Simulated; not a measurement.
Consider SnO2 (Cassiterite), space group P4_2/mnm.

Symmetry: P4_2/mnm, No. 136, tetragonal system. Conventional cell: a = 4.769 Å, b = 4.769 Å, c = 3.211 Å, α = 90.00°, β = 90.00°, γ = 90.00°. Nearest to Sn lie 6 O at 2.07 Å. O has 3 Sn at 2.07 Å nearest. Farther neighbours and most contacts between anions are not listed.

```cif
data_structure
_symmetry_space_group_name_H-M 'P 1'
_symmetry_Int_Tables_number 1
_cell_length_a 4.7687
_cell_length_b 4.7687
_cell_length_c 3.2113
_cell_angle_alpha 90.000
_cell_angle_beta 90.000
_cell_angle_gamma 90.000
_cell_volume 73.03
loop_
_atom_site_label
_atom_site_type_symbol
_atom_site_fract_x
_atom_site_fract_y
_atom_site_fract_z
_atom_site_occupancy
Sn1 Sn 0.00000 0.00000 0.00000 1
Sn2 Sn 0.50000 0.50000 0.50000 1
O3 O 0.30630 0.30630 0.00000 1
O4 O 0.19370 0.80630 0.50000 1
O5 O 0.69370 0.69370 0.00000 1
O6 O 0.80630 0.19370 0.50000 1
```

Computed with an electronic-structure code: DFT PBEsol, scalar-relativistic, plane waves, PAW; PAW set soft_1. Settings: cutoff 600 eV, 6×6×8 k-mesh, Gaussian occupations, smearing width 0.01 eV, band mesh 10×10×16, PAW set soft 1. Semilocal functionals usually give gaps that are too small, and light masses that are too light along with them. Spin–orbit coupling is left out, which can shift and split bands of the heavier elements.

Give the electronic bands at this level of theory.

The 52 valence electrons fill 26 bands exactly, which allows a gap. The path shows a direct gap of 0.92 eV (valence top at Γ, conduction bottom at Γ).

Electronic bands along the path, in eV, zero at the Fermi level of the run; v1 is the highest filled band, c1 the lowest empty one:

| point | v4 | v3 | v2 | v1 | c1 | c2 |
| --- | --- | --- | --- | --- | --- | --- |
| Γ | -1.72 | -1.23 | -1.23 | -0.46 | 0.46 | 5.41 |
| halfway | -1.71 | -1.68 | -1.20 | -0.75 | 1.80 | 4.93 |
| X | -1.68 | -1.68 | -1.09 | -1.09 | 3.68 | 3.68 |
| halfway | -1.74 | -1.74 | -1.23 | -1.23 | 3.88 | 3.88 |
| M | -1.80 | -1.80 | -1.35 | -1.35 | 4.08 | 4.08 |
| halfway | -1.76 | -1.67 | -1.28 | -0.94 | 2.58 | 4.67 |
| Γ | -1.72 | -1.23 | -1.23 | -0.46 | 0.46 | 5.41 |
| halfway | -3.01 | -1.30 | -1.30 | -0.96 | 3.06 | 6.16 |
| Z | -2.10 | -2.10 | -1.71 | -1.71 | 5.42 | 5.42 |
| halfway | -1.87 | -1.87 | -1.58 | -1.58 | 5.53 | 5.53 |
| R | -1.54 | -1.54 | -1.19 | -1.19 | 5.69 | 5.69 |
| halfway | -1.49 | -1.49 | -1.42 | -1.42 | 4.72 | 4.72 |
| A | -1.42 | -1.42 | -1.28 | -1.28 | 4.11 | 4.11 |
| halfway | -1.71 | -1.70 | -1.50 | -1.49 | 4.89 | 5.43 |
| Z | -2.10 | -2.10 | -1.71 | -1.71 | 5.42 | 5.42 |
| jump to X | -1.68 | -1.68 | -1.09 | -1.09 | 3.68 | 3.68 |
| halfway | -1.77 | -1.77 | -1.28 | -1.28 | 4.80 | 4.80 |
| R | -1.54 | -1.54 | -1.19 | -1.19 | 5.69 | 5.69 |
| jump to M | -1.80 | -1.80 | -1.35 | -1.35 | 4.08 | 4.08 |
| halfway | -1.33 | -1.33 | -1.32 | -1.32 | 4.37 | 4.37 |
| A | -1.42 | -1.42 | -1.28 | -1.28 | 4.11 | 4.11 |

Measured cost of this study's runs, whether or not they are used above (SnO2, 6 atoms, cutoff 600 eV), all on 4 threads of Arm Neoverse V1, shared host:

| run | level | k-mesh | dense mesh | runs | wall time |
| --- | --- | --- | --- | --- | --- |
| SCF | PBEsol | 4×4×6 | – | 1 | 1.5 s |
| cell relaxation | PBEsol | 6×6×8 | – | 2 | 6.3 to 17 s each |
| SCF, dense-mesh levels and bands, from a saved state | PBEsol | 6×6×8 | 10×10×16 | 1 | 11 s |
| SCF and states at listed k-points, from a saved state | PBEsol | 6×6×8 | – | 1 | 7.2 s |
| relaxation of atoms and states at listed k-points | PBEsol | 4×4×6 | – | 6 | 4.5 to 6.7 s each |
| DFPT phonons | PBEsol | 6×6×8 | – | 1 | 2.5 min |
| SCF | r2SCAN | 6×6×8 | – | 1 | 8 s |
| SCF, dense-mesh levels and bands, from a saved state | r2SCAN | 6×6×8 | 10×10×14 | 1 | 16 s |
| SCF and states at listed k-points, from a saved state | r2SCAN | 6×6×8 | – | 1 | 11 s |

Each time is that of one step. Some steps read the files of earlier runs, which need not all be listed here.

[Launcher and loader lines and one remark on files are left out of these logs.]

[Logs are printed without paths, hosts, clocks, repeated set-up lines and the standing remarks that a program may print on its own settings, such as how far it seeks lower states.]

[Hosts, paths, dates, database ids (printed as entryN), source tags and the programs' standing remarks are cut or masked in the printed files.]
